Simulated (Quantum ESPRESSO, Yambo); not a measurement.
BaS (Fm-3m), treated twice.

```xyz
2
Lattice="0.0000 3.1938 3.1938 3.1937 0.0000 3.1938 3.1937 3.1938 0.0000" Properties=species:S:1:pos:R:3 pbc="T T T"
Ba    0.0000    0.0000    0.0000
S     3.1937    3.1938    3.1938
```

The cell and positions come from the Crystallography Open Database and are kept as given unless a step says otherwise. Spin-orbit coupling is left out unless a run names it.

The first (Yambo, G0W0 on PBE, norm-conserving files, 4×4×4 mesh, 321 bands, screening to 231.3 eV, Godby-Needs plasmon pole) moved the gap on the mesh from 2.15 eV to 3.65 eV.

**Question.** What gap does the second give (Yambo, one-shot Hartree-Fock on PBE, norm-conserving files, 4×4×4 mesh, 321 bands, static)?

8.98 eV, that is +5.33 eV from the first. Without screening, exchange opens the gap far too much.

The many-body steps are scalar-relativistic: spin-orbit coupling is not in them.

Measured cost of this study's runs, whether or not they are used above (BaS, 2 atoms, cutoff 40 Ry), all on 4 MPI ranks of Arm Neoverse V1, shared host:

| program | run | level | k-mesh | bands | wall time |
| --- | --- | --- | --- | --- | --- |
| Quantum ESPRESSO's pw.x | SCF | PBE | 6×6×6 | – | 3 s |
| Quantum ESPRESSO's pw.x | states at fixed density | PBE | 4×4×4 | 776 | 1.9 min |

Each time is that of one step. Some steps read the files of earlier runs, which need not all be listed here.

[Paths, hosts, dates, memory and timing lines, banners, echoed tables and standing remarks are left out of the program output.]

[Logs are printed without paths, hosts, clocks, repeated set-up lines and the standing remarks that a program may print on its own settings, such as how far it seeks lower states.]

[Runs of the session that timed out or met a known fault of the program may be left out.]

[Hosts, paths, dates, database ids (printed as entryN), source tags and the programs' standing remarks are cut or masked in the printed files.]

[This study's Quantum ESPRESSO runs used version 7.5.]
